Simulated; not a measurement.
**MgB2C2 (Pnnm): V_B, q = −1**

One charge state (−1) of a vacancy in MgB2C2 (Pnnm), run in a cell of 80 host atoms with 1 B taken out.

Calculated with an electronic-structure code; plane-wave PAW DFT, PBEsol; relaxation and single points of a defect supercell at fixed charge in a uniform background.

This is a report of a sequence of runs, with most program output left out.

### Step 1. Set-up

The cell holds 79 atoms: 16 Mg, 31 B and 32 C. Cell: a = 8.529 Å, b = 8.529 Å, c = 11.064 Å, α = 90.0°, β = 90.0°, γ = 65.6°. It derives from MgB2C2 (space group Pnnm). Nearest the centre at fractional (0.423, 0.807, 0.500): C58 at 1.57 Å, C34 at 1.59 Å, C53 at 1.59 Å, Mg44 at 2.42 Å, Mg22 at 2.44 Å, Mg42 at 2.44 Å, B48 at 2.71 Å, B28 at 2.71 Å. The cell carries charge −1.

Screening for the image-charge correction: ε∞ = (10.49, 6.47, 9.37), ε0 = (15.98, 10.31, 13.23), computed on the host (DFPT, PBEsol).

The cell's shortest repeat is 8.5 Å.

The run is spin-polarised, with the moment locked to 2 μB.

### Step 2. Relaxing the atoms, PBEsol

Each atom starts 0.08 Å or so off its site in a random direction: a symmetric start keeps its symmetry, and would miss off-centre moves and Jahn–Teller distortions. Forces are taken at the zone centre alone. The cell holds 1 electron more than the neutral one, with a uniform background that keeps it neutral on the whole. The moment is locked at 2 μB to get this spin state; other moments, where tried, are runs of their own.

qm1_M2.relax/input.yaml reads:

```yaml
crystal:
  lattice:
    - [4.61704896, 7.1710112, 0.0]
    - [-4.61704896, 7.1710112, 0.0]
    - [0.0, 0.0, 2.76589616]
  atoms:
    - { symbol: Mg, position: [0.0, 0.5, 0.5] }
    - { symbol: Mg, position: [0.5, 0.0, 0.5] }
    - { symbol: Mg, position: [0.0, 0.0, 0.0] }
    - { symbol: Mg, position: [0.5, 0.5, 0.0] }
    - { symbol: B, position: [0.30686491, 0.42274145, 0.5] }
    - { symbol: B, position: [0.80686491, 0.92274145, 0.5] }
    - { symbol: B, position: [0.19313509, 0.07725855, 0.5] }
    - { symbol: B, position: [0.69313509, 0.57725855, 0.5] }
    - { symbol: B, position: [0.42274145, 0.80686491, 0.0] }
    - { symbol: B, position: [0.92274145, 0.30686491, 0.0] }
    - { symbol: B, position: [0.07725855, 0.69313509, 0.0] }
    - { symbol: B, position: [0.57725855, 0.19313509, 0.0] }
    - { symbol: C, position: [0.00257364, 0.21824658, 0.5] }
    - { symbol: C, position: [0.50257364, 0.71824658, 0.5] }
    - { symbol: C, position: [0.49742636, 0.28175342, 0.5] }
    - { symbol: C, position: [0.99742636, 0.78175342, 0.5] }
    - { symbol: C, position: [0.21824658, 0.50257364, 0.0] }
    - { symbol: C, position: [0.71824658, 0.00257364, 0.0] }
    - { symbol: C, position: [0.28175342, 0.99742636, 0.0] }
    - { symbol: C, position: [0.78175342, 0.49742636, 0.0] }
  supercell: [1, 1, 4]
  defects: [{ vacancy: 48 }]
total_charge: -1
basis:
  ecutwfc: 420
  xc_grid: 2
hamiltonian:
  xc: pbesol
kpoints:
  mp_grid: { grid: [1, 1, 1] }
magnetization:
  spin_polarized: true
  initial_magnetization: 2
  spin_locking: { lock_magnetization: hard }
scf:
  occupations: { method: fixed }
  max_iter: 60
output:
  forces: true
  charged_corrections:
    epsilon: [10.49, 6.47, 9.37]
    static_epsilon: [15.98, 10.31, 13.23]
relax:
  f_tol: 0.02
  max_steps: 80
  random_displacement: { amplitude: 0.08, seed: 3610 }
checkpoint:
  write: "../qm1_M2.relax.run"
  compress: false
  write_wavefunctions: true
  write_every: 100000
```

Run with:

```
$ dft run input.yaml --threads 4 --pin off --max-ram 6594MiB --backend cpu --events-out ev --progress --plain --runs-dir out
```

Wall time 1.7 min (4 threads of Arm Neoverse V2, shared host); peak memory 1.4 GiB.

Relaxation path:

```csv
step,energy less that of the first step (eV),largest force component (eV/Å)
1,0.0000,4.5261
2,-5.2579,2.1968
3,-6.9274,0.4373
4,-6.9791,0.1348
5,-6.9907,0.0725
6,-6.9934,0.0569
7,-6.9945,0.0270
8,-6.9951,0.0112
9,-7.0023,0.0746
10,-7.0316,0.1885
11,-7.0885,0.2759
12,-7.1670,0.3550
13,-7.2483,0.4131
14,-7.2915,0.4087
15,-7.3070,0.1166
16,-7.3108,0.0176
17,-7.3108,0.0176
```

The atoms that moved most (Å, from the sites as typed, ahead of the random displacement, the mean shift of all atoms taken out):

```csv
atom,dx,dy,dz,length
Mg44,-1.704,0.467,-0.001,1.767
C34,0.130,0.034,-0.178,0.223
C53,0.130,0.034,0.177,0.222
Mg24,0.168,0.005,0.118,0.205
Mg63,0.167,0.006,-0.118,0.205
Mg22,0.100,-0.133,0.047,0.173
Mg42,0.099,-0.133,-0.048,0.173
Mg43,-0.166,-0.039,0.000,0.170
```

The largest force component ends at 0.0176 eV/Å, within the tolerance of 0.02 eV/Å. The energy fell by 7.31 eV, counted from the randomly displaced start.

Neighbours of the ideal centre at the end:

```csv
atom,distance (Å)
Mg44,1.176
C58,1.661
C53,1.807
C34,1.808
Mg42,2.292
Mg22,2.292
B47,2.681
B27,2.681
```

### Step 3. Single point

The relaxed structure is kept and the sampling changed to a 2×2×2 shifted mesh. This run also reports how far each state near the gap is spread, and the spin density at the nuclei.

The sampling is now a 2×2×2 shifted mesh.

qm1_M2.point/input.yaml reads:

```yaml
crystal:
  checkpoint: "../qm1_M2.relax.run"
  host: checkpoint
total_charge: -1
basis:
  ecutwfc: 420
  xc_grid: 2
hamiltonian:
  xc: pbesol
kpoints:
  mp_grid: { grid: [2, 2, 2], shift: [0.5, 0.5, 0.5] }
magnetization:
  spin_polarized: true
  initial_magnetization: 2
  spin_locking: { lock_magnetization: hard }
scf:
  occupations: { method: fermi_dirac, width: 0.01 }
  max_iter: 60
output:
  forces: true
  eigenvalues: true
  charged_corrections:
    epsilon: [10.49, 6.47, 9.37]
    static_epsilon: [15.98, 10.31, 13.23]
    defect_position: [0.423087, 0.806538, 0.5]
  eigenstates: { localisation: true }
  populations: true
  efg: {}
  band_densities: [{ bands: [v1, v1] }, { bands: [c1, c1] }]
  write_density: true
  write_potential: true
  volumetric_format: npy
checkpoint:
  read: "../qm1_M2.relax.run"
  write: "../qm1_M2.point.run"
  compress: false
  write_wavefunctions: false
  write_every: 100000
```

The job ended after 2.2 min (4 threads; peak memory 4.1 GiB).

Under PBEsol at a 2×2×2 shifted mesh the largest force component on this structure is 0.31 eV/Å, so it isn't at rest in these settings.

From eigenstates.tsv, first k-point; energies on the run's zero. The participation number counts the atoms that a state is spread over, of 79; bands count from 0.

```csv
spin,band,energy (eV),occupation,participation,largest share on,share
down,184,7.102,1.00,37.1,C19,0.07
down,185,7.141,1.00,39.0,C77,0.06
down,186,7.314,1.00,37.4,C54,0.09
down,187,7.345,1.00,40.7,C35,0.07
down,188,7.465,1.00,37.3,C35,0.05
down,189,7.638,1.00,50.5,C35,0.04
down,190,8.555,0.00,14.7,C58,0.19
down,191,8.825,0.00,11.4,C34,0.19
down,192,9.397,0.00,50.5,B27,0.05
down,193,9.571,0.00,51.0,B70,0.05
down,194,9.669,0.00,43.4,B6,0.06
up,186,7.248,1.00,41.6,C57,0.07
up,187,7.306,1.00,34.8,C35,0.09
up,188,7.450,1.00,40.6,C54,0.05
up,189,7.473,1.00,41.9,C58,0.07
up,190,8.075,1.00,28.9,C58,0.11
up,191,8.187,1.00,13.9,C34,0.16
up,192,9.380,0.00,52.3,B27,0.04
up,193,9.531,0.00,49.2,B30,0.05
up,194,9.642,0.00,41.4,B11,0.07
up,195,9.715,0.00,57.5,B6,0.04
up,196,9.893,0.00,48.7,B12,0.05
```

Under PBEsol at the first k-point of a 2×2×2 shifted mesh, the highest filled state is spin up, spread over 14 of 79 atoms, and the lowest empty one, 0.37 eV above it, is spin down, spread over 15 of 79 atoms.

Valence electrons by atom (Löwdin), nearest atoms first, with the excess over far atoms of the same element, which can also hold differences between inequivalent host sites (the log counts sites from 0):

```csv
atom,distance from the centre (Å),electrons,excess
Mg44,1.18,8.442,0.132
C58,1.66,4.882,0.248
C53,1.81,4.818,0.184
C34,1.81,4.818,0.184
Mg42,2.29,8.346,0.036
Mg22,2.29,8.346,0.036
B47,2.68,3.174,0.015
B27,2.68,3.174,0.015
```

The largest moments in the atoms' spheres: C34 0.20, C53 0.20, C58 0.16, C73 0.04, C14 0.04, C40 0.03 μB.

Contact couplings A = (2/3) μ0 ge μB gN μN ρs / (2S h), for each element's most abundant magnetic isotope:

```csv
atom,isotope,distance from the centre (Å),contact spin density (e/Å³),A (MHz)
C58,13C,1.66,0.375,31.2
C53,13C,1.81,0.350,29.2
C34,13C,1.81,0.350,29.2
C40,13C,4.21,0.188,15.7
C79,13C,4.21,0.188,15.7
C73,13C,4.26,0.154,12.8
C14,13C,4.26,0.154,12.8
C52,13C,4.07,0.101,8.4
C33,13C,4.07,0.101,8.4
C59,13C,3.17,0.0845,7.0
```

Spin density in the ab plane at fractional z = 0.500, through the centre, with atoms of Mg and B and C within 0.45 Å of it.

Ten even steps from '_' (0.00 e/Å³) to '@' (0.34 e/Å³), each cell a mean:
```
____________::@@@@==..__________________________
____________..==++--..__________________________
______________..::..____________________________
________________________________________________
________________________________________________
________________________________________________
________________________________________________
________________________________________________
________________________________________________
________________________________________________
________________________________________________
________________________________________________
________________________________________________
________________________________________________
________________________________________________
________________________________________________
________________________________________________
________________________________________________
________________________________________________
________________________________________________
________....____________________________________
________..--::__________________________________
________..++++..________________________________
__________..==**==::____________________________
```
Columns run along a (8.5 Å), rows up along b (8.5 Å). Atoms in or near the plane, at fractional coordinates: Mg at (0.98, 0.02), Mg at (0.35, 0.72), B at (0.93, 0.31), B at (0.07, 0.70), B at (0.57, 0.19), C at (0.22, 0.51), C at (0.71, 0.00), C at (0.28, 0.01), C at (0.80, 0.50).

Valence density in the ab plane at fractional z = 0.500, through the centre, with atoms of Mg and B and C within 0.45 Å of it. It is the smooth field of the valence electrons, not physical close to the nuclei.

Ten steps, logarithmic in the rise over the least value, from '0' (0 e/Å³) to '9' (25 e/Å³), each cell a mean:
```
751012343211001234432137
320011233210000123321102
100001111110000011221000
110000011100000000010001
221100133100000000000011
222110378610000000000001
222211279841000000000001
222221158841000000000001
123332113420000011110000
112343210000000012321100
012344321000000023433110
011244431000000013443211
001234432000000012344321
000112321000000001234321
100001111000000000123332
100000000000100000012222
210000000011111000001212
210000000011221100001122
210000000001222110000122
110000000001122210000011
100111110000123321000011
200123321000112332110145
720123432100012344311279
951123443210012344421279
```
Columns run along a (8.5 Å), rows up along b (8.5 Å). Atoms in or near the plane, at fractional coordinates: Mg at (0.98, 0.02), Mg at (0.35, 0.72), B at (0.93, 0.31), B at (0.07, 0.70), B at (0.57, 0.19), C at (0.22, 0.51), C at (0.71, 0.00), C at (0.28, 0.01), C at (0.80, 0.50).

Electrostatic potential energy in the ab plane at fractional z = 0.500, through the centre, with atoms of Mg and B and C within 0.45 Å of it. With pseudopotentials it is smooth inside the atoms' cores, unlike the true potential.

Ten even steps from '0' (-60 eV) to '9' (13 eV), each cell a mean:
```
147998314899999840179862
678999877999999986689987
888999999999999999999999
999999888999999999999999
888998766899999999999999
546898610389999999999998
411588610058999999999998
621489851058999999999999
864589986568999999999999
998767898889999998789999
999721589999999996237999
999820179999999996103899
999962269999999998402799
999997789999999999866789
999999999999999999997668
899999999999999999996214
799999999999889999997302
799999999998646899998633
899999999998412699999887
999999999999610489999988
899999999999864589999888
789997689999988778998754
278984137999999633798620
048994004999999610288720
```
Columns run along a (8.5 Å; values clipped at the 3rd and 97th percentile), rows up along b (8.5 Å). Atoms in or near the plane, at fractional coordinates: Mg at (0.98, 0.02), Mg at (0.35, 0.72), B at (0.93, 0.31), B at (0.07, 0.70), B at (0.57, 0.19), C at (0.22, 0.51), C at (0.71, 0.00), C at (0.28, 0.01), C at (0.80, 0.50).

### Step 4. A variation

The first relaxation is repeated from another random start, with a change in its input.

qm1_M2.try0/input.yaml reads:

```yaml
crystal:
  lattice:
    - [4.61704896, 7.1710112, 0.0]
    - [-4.61704896, 7.1710112, 0.0]
    - [0.0, 0.0, 2.76589616]
  atoms:
    - { symbol: Mg, position: [0.0, 0.5, 0.5] }
    - { symbol: Mg, position: [0.5, 0.0, 0.5] }
    - { symbol: Mg, position: [0.0, 0.0, 0.0] }
    - { symbol: Mg, position: [0.5, 0.5, 0.0] }
    - { symbol: B, position: [0.30686491, 0.42274145, 0.5] }
    - { symbol: B, position: [0.80686491, 0.92274145, 0.5] }
    - { symbol: B, position: [0.19313509, 0.07725855, 0.5] }
    - { symbol: B, position: [0.69313509, 0.57725855, 0.5] }
    - { symbol: B, position: [0.42274145, 0.80686491, 0.0] }
    - { symbol: B, position: [0.92274145, 0.30686491, 0.0] }
    - { symbol: B, position: [0.07725855, 0.69313509, 0.0] }
    - { symbol: B, position: [0.57725855, 0.19313509, 0.0] }
    - { symbol: C, position: [0.00257364, 0.21824658, 0.5] }
    - { symbol: C, position: [0.50257364, 0.71824658, 0.5] }
    - { symbol: C, position: [0.49742636, 0.28175342, 0.5] }
    - { symbol: C, position: [0.99742636, 0.78175342, 0.5] }
    - { symbol: C, position: [0.21824658, 0.50257364, 0.0] }
    - { symbol: C, position: [0.71824658, 0.00257364, 0.0] }
    - { symbol: C, position: [0.28175342, 0.99742636, 0.0] }
    - { symbol: C, position: [0.78175342, 0.49742636, 0.0] }
  supercell: [1, 1, 4]
  defects: [{ vacancy: 48 }]
total_charge: -1
basis:
  ecutwfc: 420
  xc_grid: 2
hamiltonian:
  xc: pbesol
kpoints:
  mp_grid: { grid: [1, 1, 1] }
magnetization:
  spin_polarized: true
  initial_magnetization: 2
  spin_locking: { lock_magnetization: hard }
scf:
  occupations: { method: fixed }
  max_iter: 60
output:
  forces: true
  charged_corrections:
    epsilon: [10.49, 6.47, 9.37]
    static_epsilon: [15.98, 10.31, 13.23]
    defect_position: [0.423087, 0.806538, 0.5]
relax:
  f_tol: 0.02
  max_steps: 40
  random_displacement: { amplitude: 0.3, seed: 3707 }
```

Elapsed: 2.4 min, on 4 threads; peak memory 1.3 GiB.

The change under test: another random start. Keys that steer the run, such as step limits, occupations and the start, can differ too, as the input shows.

Relaxation path:

```csv
step,energy less that of the first step (eV),largest force component (eV/Å)
1,0.0000,44.8751
2,-76.6095,10.7386
3,-101.4244,4.2474
4,-107.3976,1.4032
5,-108.2427,0.8630
6,-108.3365,0.2116
7,-108.3505,0.2529
8,-108.3602,0.0619
9,-108.3618,0.0193
10,-108.3623,0.0206
11,-108.3706,0.0904
12,-108.4043,0.2068
13,-108.4658,0.2868
14,-108.5469,0.3583
15,-108.6247,0.3810
16,-108.6383,0.5891
17,-108.6730,0.1265
18,-108.6776,0.0167
19,-108.6776,0.0167
```

The atoms that moved most (Å, from the sites as typed, ahead of the random displacement, the mean shift of all atoms taken out):

```csv
atom,dx,dy,dz,length
Mg44,-1.705,0.467,0.000,1.768
C34,0.129,0.035,-0.177,0.222
C53,0.129,0.035,0.177,0.222
Mg63,0.165,0.005,-0.119,0.204
Mg24,0.165,0.005,0.119,0.203
Mg22,0.100,-0.133,0.047,0.173
Mg42,0.099,-0.133,-0.047,0.172
Mg43,-0.163,-0.039,0.000,0.168
```

With the change (another random start) the relaxation ends 0.000 eV above the first, level with it.

From the caveats of place-levels on the PBEsol run of this state at a 2×2×2 shifted mesh, each cut to its opening words:

- charge −1 (2 μB): how wide its charge is, is not read beside other atoms or cores, and a band state would take no correction
- charge −1 (2 μB): its alignment with the host at atomic sites is doubtful: the mean over the far sites moves by +0.0678 eV from their farther parts to their nearer, more than [...]
- charge −1 (2 μB): the host's ions (past the first shell or, of a walk that freed a part, those that it held) aren't shown at rest: they stand up to 0.193 Å off their sites, 2.02 [...]
- charge −1 (2 μB): its displacements don't fall off away from the defect: farther atoms stand 0.041 Å off the host's places

The relaxation ends 1376 meV an atom lower than the displaced start, with a largest force component of 0.017 eV/Å.

### Step 5. Outcome

| Quantity | Value |
| --- | --- |
| charge | −1 |
| total moment | 2.00 μB, locked in the input |
| energy gained in the first finished relaxation of this state as set up | 7.31 eV, from the randomly displaced start |
| largest displacement from the ideal sites | 1.77 Å |
| atoms nearest to the centre | Mg 1.18, C 1.66, C 1.81, C 1.81, Mg 2.29, Mg 2.29 Å |
| correction by place-levels, image charge and alignment (PBEsol) | 0.24 eV |
| highest filled state at the first k-point | spin up, spread over 14 of 79 atoms |
| lowest empty state at the first k-point | 0.37 eV above it, spin down, spread over 15 of 79 atoms |

**Reading.** At charge −1 the cell relaxes by 7.31 eV from its start (a figure that depends in part on that start) in its first finished relaxation; after the last one (PBEsol) atoms stand up to 1.77 Å from the ideal sites; at the first k-point the highest filled state is spread over 14 of 79 atoms and the lowest empty one lies 0.37 eV above it. place-levels (PBEsol) holds charge −1 at 2 μB (lowest) and 0 μB (0.59 eV over the lowest), and puts (0/−1) at 0.12 eV and (−1/−2) at 1.74 eV (no change of the lowest state) above the valence top, with a gap of 1.27 eV. The energy fell by 7.311 eV from the randomly displaced start; against the sites as typed, Mg44 ends farthest off, by 1.77 Å, once the mean shift is taken out. With the change (another random start) the relaxation ends 0.000 eV above the first, level with it. Limits: the images are only 8.5 Å apart; PBEsol makes the gap too small and tends to spread out bound carriers; force components of up to 0.31 eV/Å remain in a run at the final settings.

[Logs are printed without paths, hosts, clocks, repeated set-up lines and the standing remarks that a program may print on its own settings, such as how far it seeks lower states.]

[Hosts, paths, dates, database ids (printed as entryN), source tags and the programs' standing remarks are cut or masked in the printed files.]

[A defect's name tells the site on which it was built; relaxed atoms can leave that site.]

[For some hosts the program warned that the k-mesh of the response run may be too coarse for force constants and the static dielectric constant; such warnings are not shown here.]
